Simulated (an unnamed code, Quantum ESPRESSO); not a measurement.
# Monolayer InSe: surface electronic structure, part 3 of 5

Aim: the bands that angle-resolved photoemission would see on monolayer InSe, and the vacuum level.

What experiments report for this system:
- Band energy, depth of valence band inversion: VBM (along Gamma-K) above the upper valence band at Gamma: 50 meV (micro-ARPES; exfoliated monolayer under graphene; 100 K; Noisy data; graphene-covered monolayer; inversion depth small compared with its uncertainty). “Indirect to direct gap crossover in two-dimensional InSe revealed by ARPES”, 2019, arxiv:1901.06943.

The unnamed code and Quantum ESPRESSO 7.5; DFT, PBEsol, plane-wave PAW, default files, scalar-relativistic (the session's first sound run).

So far, gap on the k-mesh (eV): step 2 (bands by layer, PBEsol) 1.62; step 3 (PBEsol spin-orbit, band structure, with spin orbit) 1.60.

## (4) The same cell in Quantum ESPRESSO

This step: DFT, PBEsol, plane waves, ultrasoft GBRV pseudopotentials, scalar-relativistic (Quantum ESPRESSO 7.5).

The main run's cell is run in Quantum ESPRESSO, with other potentials, to see which digits hang on the program.

The input, scf.in:

```
&control
  calculation = 'scf'
  prefix = 'pes'
  outdir = './tmp'
  pseudo_dir = './pp'
  tprnfor = .true.
/
&system
  ibrav = 0
  nat = 4
  ntyp = 2
  ecutwfc = 40.0
  ecutrho = 200.0
  occupations = 'smearing'
  nbnd = 27
  smearing = 'fd'
  degauss = 0.00147
/
&electrons
  conv_thr = 4e-09
  mixing_beta = 0.3
  electron_maxstep = 120
  mixing_mode = 'local-TF'
/
ATOMIC_SPECIES
Se 78.9710 se_pbesol_v1.uspp.F.UPF
In 114.8180 in_pbesol_v1.4.uspp.F.UPF
CELL_PARAMETERS angstrom
 4.000000000 0.000000000 0.000000000
 -2.000000000 3.464101615 0.000000000
 0.000000000 0.000000000 20.357712000
ATOMIC_POSITIONS crystal
Se 0.333333333 0.666666667 0.630163175
In 0.666666667 0.333333333 0.567668104
In 0.666666667 0.333333333 0.432398705
Se 0.333333333 0.666666667 0.369935850
K_POINTS automatic
6 6 1 0 0 0
```

Started as:

```
OMP_NUM_THREADS=1 mpirun -n 8 pw.x -nk 4 -in scf.in > scf.out
```

The log of the run:

```text
Program PWSCF v.7.5 starts

     This program is part of the open-source Quantum ESPRESSO suite
     for quantum simulation of materials; please cite
         "P. Giannozzi et al., J. Phys.:Condens. Matter 21 395502 (2009);
         "P. Giannozzi et al., J. Phys.:Condens. Matter 29 465901 (2017);
         "P. Giannozzi et al., J. Chem. Phys. 152 154105 (2020);
          URL
     in publications or presentations arising from this work. More details at

     Parallel version (MPI & OpenMP), running on       8 processor cores
     Number of MPI processes:                 8
     Threads/MPI process:                     1

     MPI processes distributed on     1 nodes
     311239 MiB available memory on the printing compute node when the environment starts

     Current dimensions of program PWSCF are:
     Max number of different atomic species (ntypx) = 10
     Max number of k-points (npk) =  40000
     Max angular momentum in pseudopotentials (lmaxx) =  4
     Message from routine setup:
     using ibrav=0 with symmetry is DISCOURAGED, use correct ibrav instead

     K-points division:     npool     =       4
     R & G space division:  proc/nbgrp/npool/nimage =       2
     Subspace diagonalization in iterative solution of the eigenvalue problem:
     a serial algorithm will be used

     Parallelization info
     --------------------
     sticks:   dense  smooth     PW     G-vecs:    dense   smooth      PW
     Min         393     318     93                45284    32532    5241
     Max         400     319     94                45285    32543    5254
     Sum         793     637    187                90569    65075   10495

     Using Slab Decomposition

     bravais-lattice index     =            0
     lattice parameter (alat)  =       7.5589  a.u.
     unit-cell volume          =    1903.6021 (a.u.)^3
     number of atoms/cell      =            4
     number of atomic types    =            2
     number of electrons       =        38.00
     number of Kohn-Sham states=           27
     kinetic-energy cutoff     =      40.0000  Ry
     charge density cutoff     =     200.0000  Ry
     scf convergence threshold =      4.0E-09
     mixing beta               =       0.3000
     number of iterations used =            8  local-TF  mixing
     Exchange-correlation= SLA  PW   PSX  PSC
                           (   1   4  10   8   0   0   0)

     celldm(1)=   7.558904  celldm(2)=   0.000000  celldm(3)=   0.000000
     celldm(4)=   0.000000  celldm(5)=   0.000000  celldm(6)=   0.000000

     crystal axes: (cart. coord. in units of alat)
               a(1) = (   1.000000   0.000000   0.000000 )
               a(2) = (  -0.500000   0.866025   0.000000 )
               a(3) = (   0.000000   0.000000   5.089428 )

     reciprocal axes: (cart. coord. in units 2 pi/alat)
               b(1) = (  1.000000  0.577350 -0.000000 )
               b(2) = (  0.000000  1.154701  0.000000 )
               b(3) = (  0.000000 -0.000000  0.196486 )

     PseudoPot. # 1 for Se read from file:
     ./pp/se_pbesol_v1.uspp.F.UPF
     Pseudo is Ultrasoft + core correction, Zval =  6.0
     Generated by new atomic code, or converted to UPF format
     Using radial grid of  877 points,  6 beta functions with:
                l(1) =   0
                l(2) =   0
                l(3) =   1
                l(4) =   1
                l(5) =   2
                l(6) =   2
     Q(r) pseudized with  8 coefficients,  rinner =    1.300   1.300   1.300
                                                       1.300   1.300

     PseudoPot. # 2 for In read from file:
     ./pp/in_pbesol_v1.4.uspp.F.UPF
     Pseudo is Ultrasoft + core correction, Zval = 13.0
     Generated by new atomic code, or converted to UPF format
     Using radial grid of  889 points,  6 beta functions with:
                l(1) =   0
                l(2) =   0
                l(3) =   1
                l(4) =   1
                l(5) =   2
                l(6) =   2
     Q(r) pseudized with  6 coefficients,  rinner =    1.400   1.400   1.400
                                                       1.400   1.400

     atomic species   valence    mass     pseudopotential
     Se                6.00    78.97100     Se( 1.00)
     In               13.00   114.81800     In( 1.00)

      6 Sym. Ops. (no inversion) found

   Cartesian axes

     site n.     atom                  positions (alat units)
         1        Se     tau(   1) = (  -0.0000000   0.5773503   3.2071701  )
         2        In     tau(   2) = (   0.5000000   0.2886751   2.8891059  )
         3        In     tau(   3) = (   0.5000000   0.2886751   2.2006621  )
         4        Se     tau(   4) = (  -0.0000000   0.5773503   1.8827619  )

     number of k points=     7  Fermi-Dirac smearing, width (Ry)=  0.0015
                       cart. coord. in units 2pi/alat
        k(    1) = (   0.0000000   0.0000000   0.0000000), wk =   0.0555556
        k(    2) = (   0.0000000   0.1924501   0.0000000), wk =   0.3333333
        k(    3) = (   0.0000000   0.3849002   0.0000000), wk =   0.3333333
        k(    4) = (   0.0000000  -0.5773503   0.0000000), wk =   0.1666667
        k(    5) = (   0.1666667   0.2886751   0.0000000), wk =   0.3333333
        k(    6) = (   0.1666667   0.4811252   0.0000000), wk =   0.6666667
        k(    7) = (   0.3333333   0.5773503   0.0000000), wk =   0.1111111

     Dense  grid:    90569 G-vectors     FFT dimensions: (  36,  36, 180)

     Smooth grid:    65075 G-vectors     FFT dimensions: (  32,  32, 160)

     Initial potential from superposition of free atoms

     starting charge      34.9999, renormalised to      38.0000

     negative rho (up, down):  3.365E-04 0.000E+00
     Starting wfcs are   26 randomized atomic wfcs +    1 random wfcs

     Self-consistent Calculation

     iteration #  1     ecut=    40.00 Ry     beta= 0.30
     Davidson diagonalization with overlap
     ethr =  1.00E-02,  avg # of iterations =  6.0

     negative rho (up, down):  1.675E-05 0.000E+00

     total energy              =    -353.74578109 Ry
     estimated scf accuracy    <       4.14078743 Ry

     iteration #  2     ecut=    40.00 Ry     beta= 0.30
     Davidson diagonalization with overlap
     ethr =  1.00E-02,  avg # of iterations =  1.0

     negative rho (up, down):  5.294E-06 0.000E+00

[...]
Davidson diagonalization with overlap
     ethr =  1.93E-04,  avg # of iterations =  8.0

     negative rho (up, down):  4.083E-06 0.000E+00

     total energy              =    -353.11042775 Ry
     estimated scf accuracy    <       0.02007926 Ry

     iteration #  5     ecut=    40.00 Ry     beta= 0.30
     Davidson diagonalization with overlap
     ethr =  5.28E-05,  avg # of iterations =  2.9

     negative rho (up, down):  1.364E-06 0.000E+00

     total energy              =    -353.11363189 Ry
     estimated scf accuracy    <       0.00120904 Ry

     iteration #  6     ecut=    40.00 Ry     beta= 0.30
     Davidson diagonalization with overlap
     ethr =  3.18E-06,  avg # of iterations =  7.3

     negative rho (up, down):  1.076E-06 0.000E+00

     total energy              =    -353.11358177 Ry
     estimated scf accuracy    <       0.00066392 Ry

     iteration #  7     ecut=    40.00 Ry     beta= 0.30
     Davidson diagonalization with overlap
     ethr =  1.75E-06,  avg # of iterations =  3.9

     negative rho (up, down):  1.526E-06 0.000E+00

     total energy              =    -353.11378208 Ry
     estimated scf accuracy    <       0.00038640 Ry

     iteration #  8     ecut=    40.00 Ry     beta= 0.30
     Davidson diagonalization with overlap
     ethr =  1.02E-06,  avg # of iterations =  2.0

     negative rho (up, down):  1.386E-04 0.000E+00

     total energy              =    -353.11368323 Ry
     estimated scf accuracy    <       0.00041149 Ry

     iteration #  9     ecut=    40.00 Ry     beta= 0.30
     Davidson diagonalization with overlap
     ethr =  1.02E-06,  avg # of iterations =  7.6

     negative rho (up, down):  2.536E-04 0.000E+00

     total energy              =    -353.11373987 Ry
     estimated scf accuracy    <       0.00006690 Ry

     iteration # 10     ecut=    40.00 Ry     beta= 0.30
     Davidson diagonalization with overlap
     ethr =  1.76E-07,  avg # of iterations =  5.0

     negative rho (up, down):  3.671E-04 0.000E+00

     total energy              =    -353.11376789 Ry
     estimated scf accuracy    <       0.00002282 Ry

     iteration # 11     ecut=    40.00 Ry     beta= 0.30
     Davidson diagonalization with overlap
     ethr =  6.00E-08,  avg # of iterations =  5.3

     negative rho (up, down):  2.610E-04 0.000E+00

     total energy              =    -353.11377370 Ry
     estimated scf accuracy    <       0.00000296 Ry

     iteration # 12     ecut=    40.00 Ry     beta= 0.30
     Davidson diagonalization with overlap
     ethr =  7.79E-09,  avg # of iterations =  4.1

     negative rho (up, down):  3.219E-04 0.000E+00

     total energy              =    -353.11377579 Ry
     estimated scf accuracy    <       0.00000103 Ry

     iteration # 13     ecut=    40.00 Ry     beta= 0.30
     Davidson diagonalization with overlap
     ethr =  2.72E-09,  avg # of iterations =  3.3

     negative rho (up, down):  3.293E-04 0.000E+00

     total energy              =    -353.11377603 Ry
     estimated scf accuracy    <       0.00000005 Ry

     iteration # 14     ecut=    40.00 Ry     beta= 0.30
     Davidson diagonalization with overlap
     ethr =  1.27E-10,  avg # of iterations =  2.6

     negative rho (up, down):  3.485E-04 0.000E+00

     total energy              =    -353.11377607 Ry
     estimated scf accuracy    <       0.00000001 Ry

     iteration # 15     ecut=    40.00 Ry     beta= 0.30
     Davidson diagonalization with overlap
     ethr =  3.28E-11,  avg # of iterations =  2.4

     negative rho (up, down):  3.584E-04 0.000E+00

     End of self-consistent calculation

          k = 0.0000 0.0000 0.0000 (  8171 PWs)   bands (ev):

   -15.2857 -15.0732 -15.0732 -14.9751 -14.9751 -14.9694 -14.9694 -14.7764
   -14.7764 -14.7729 -13.9261 -13.7554  -6.7281  -4.3156  -1.7559  -1.7559
    -1.6721  -1.6721  -1.3305   0.3455   1.5017   3.7698   3.7698   4.2547
     4.4248   5.0723   5.0723

          k = 0.0000 0.1925 0.0000 (  8167 PWs)   bands (ev):

   -15.2886 -15.1638 -15.0900 -15.0707 -14.9780 -14.9554 -14.9534 -14.8224
   -14.7787 -14.6862 -13.6379 -13.4892  -6.5994  -4.4834  -2.9970  -2.7386
    -2.0799  -1.9577  -1.2548   1.3269   2.1730   3.1321   4.0032   4.0375
     4.5752   4.8350   5.5324

          k = 0.0000 0.3849 0.0000 (  8127 PWs)   bands (ev):

   -15.3586 -15.2388 -15.2220 -15.0711 -14.9936 -14.9165 -14.9151 -14.8408
   -14.7824 -14.6249 -13.0462 -12.9331  -6.6399  -5.5327  -4.0145  -3.0136
    -2.6198  -2.4417  -1.6178   1.1781   1.4250   3.2654   3.5427   4.0973
     5.3931   5.4747   6.2030

          k = 0.0000-0.5774 0.0000 (  8118 PWs)   bands (ev):

   -15.4089 -15.2954 -15.2208 -15.0730 -15.0012 -14.8973 -14.8941 -14.8481
   -14.7837 -14.6021 -12.7090 -12.6188  -6.9649  -6.1893  -3.8528  -2.8534
    -2.8400  -2.6532  -2.2397   1.0074   1.1034   2.9229   3.2486   4.0382
     5.8877   6.3614   6.6205

          k = 0.1667 0.2887 0.0000 (  8143 PWs)   bands (ev):

   -15.3293 -15.2192 -15.2035 -15.0754 -14.9833 -14.9329 -14.9313 -14.8323
   -14.7846 -14.6382 -13.2017 -13.0794  -6.5381  -5.1320  -3.7245  -2.9748
    -2.9306  -2.6875  -1.3890   1.9025   2.0463   3.0759   3.9893   4.0310
     4.6147   5.2849   5.6390

          k = 0.1667 0.4811 0.0000 (  8112 PWs)   bands (ev):

   -15.3964 -15.2873 -15.2216 -15.0848 -14.9867 -14.9121 -14.9096 -14.8348
   -14.7917 -14.6051 -12.7141 -12.6239  -6.8016  -5.9555  -3.9510  -3.4341
    -3.3745  -2.7041  -2.0135   1.4839   1.7451   3.0319   3.6732   4.0867
     5.3580   6.2743   6.3159

          k = 0.3333 0.5774 0.0000 (  8094 PWs)   bands (ev):

   -15.4078 -15.3051 -15.2200 -15.0973 -14.9707 -14.9254 -14.9111 -14.8154
   -14.8103 -14.5985 -12.5362 -12.4597  -6.8004  -6.0003  -4.4863  -4.1390
    -3.0627  -2.5656  -2.3893   1.2608   1.9839   2.7969   3.7972   5.2314
     6.3421   6.3453   6.7910

     the Fermi energy is    -0.0714 ev

!    total energy              =    -353.11377607 Ry
     estimated scf accuracy    <          3.1E-09 Ry
     smearing contrib. (-TS)   =      -0.00000000 Ry
     internal energy E=F+TS    =    -353.11377607 Ry

     The total energy is F=E-TS. E is the sum of the following terms:
     one-electron contribution =   -1162.30881335 Ry
     hartree contribution      =     596.25277493 Ry
     xc contribution           =    -133.59213158 Ry
     ewald contribution        =     346.53439393 Ry

     convergence has been achieved in  15 iterations

     negative rho (up, down):  3.584E-04 0.000E+00

     Forces acting on atoms (cartesian axes, Ry/au):

     atom    1 type  1   force =     0.00000000   -0.00000000    0.00236927
     atom    2 type  2   force =     0.00000000   -0.00000000    0.00136271
     atom    3 type  2   force =     0.00000000    0.00000000   -0.00118929
     atom    4 type  1   force =     0.00000000    0.00000000   -0.00254269

     Total force =     0.003918     Total SCF correction =     0.000179

     XML data file, charge density, pseudopotentials, collected wavefunctions

     Called by init_run:

     Called by electrons:

     Called by c_bands:

     Called by *egterg:

     Called by h_psi:

     General routines

     Parallel routines

=------------------------------------------------------------------------------=
   JOB DONE.
=------------------------------------------------------------------------------=
```

This step gave:

- free energy: -4804.3577 eV
- Fermi energy: -0.07143 eV
- gap on the k-mesh: 1.600 eV

## (5) Quantum ESPRESSO: planar potential

pp.x writes the bare plus Hartree potential and average.x takes its planar mean, whose flat part in the vacuum is the vacuum level.

The input, pp.in:

```
&inputpp
  prefix = 'pes'
  outdir = './tmp'
  filplot = 'v.dat'
  plot_num = 11
/
```

The input, average.in:

```
1
v.dat
1.0
400
3
3.779
```

Started as:

```
OMP_NUM_THREADS=1 pp.x -in pp.in > pp.out
OMP_NUM_THREADS=1 average.x < average.in > average.out
```

The log of the run:

```text
[banner, memory and clock lines left out]
Program POST-PROC v.7.5 starts

          URL

     ./tmp/pes.save/

     IMPORTANT: XC functional enforced from input :
     Exchange-correlation= PBESOL
                           (   1   4  10   8   0   0   0)
     Any further DFT definition will be discarded
     Please, verify this is what you really want

     G-vector sticks info

     negative rho (up, down):  3.584E-04 0.000E+00

     Calling punch_plot, plot_num =  11
     Writing data to file  v.dat
     Message from routine chdens:
     namelist plot not found or invalid, exiting
```

Numbers from this step:

| Item | Value |
| --- | --- |
| ionisation potential, upper face | 5.979 eV |
| upper vacuum level less the lowest empty level (Kohn–Sham affinity) | 4.379 eV |
| ionisation potential, lower face | 5.979 eV |

From the valence-band maximum. The planar mean, electrostatic potential by z:

```tsv
z (Å)	planar mean, electrostatic potential (eV)
0.0	5.98
0.5	5.98
1.0	5.98
1.5	5.98
2.0	5.98
2.5	5.98
3.0	5.98
3.5	5.98
4.0	5.98
4.5	5.97
5.0	5.96
5.5	5.89
6.0	5.57
6.5	4.16
7.0	-1.80
7.5	-9.82
8.0	-7.98
8.5	-8.57
9.0	-8.31
9.5	-1.85
10.0	2.88
10.5	2.21
11.0	-3.93
11.5	-9.13
12.0	-7.80
12.5	-8.90
13.0	-8.49
13.5	0.743
14.0	4.78
14.5	5.71
15.0	5.92
15.5	5.97
16.0	5.98
16.5	5.98
17.0	5.98
17.5	5.98
18.0	5.98
18.5	5.98
19.0	5.98
19.5	5.98
20.0	5.98
```

[end of part 3 of 5]

[Logs are printed without paths, hosts, clocks, repeated set-up lines and the standing remarks that a program may print on its own settings, such as how far it seeks lower states.]

[Hosts, paths, dates, database ids (printed as entryN), source tags and the programs' standing remarks are cut or masked in the printed files.]

[Maps of the electrostatic potential energy from the unnamed code leave out the sawtooth potential of an applied field or a dipole correction, so their vacuum need not be flat; work functions include it.]
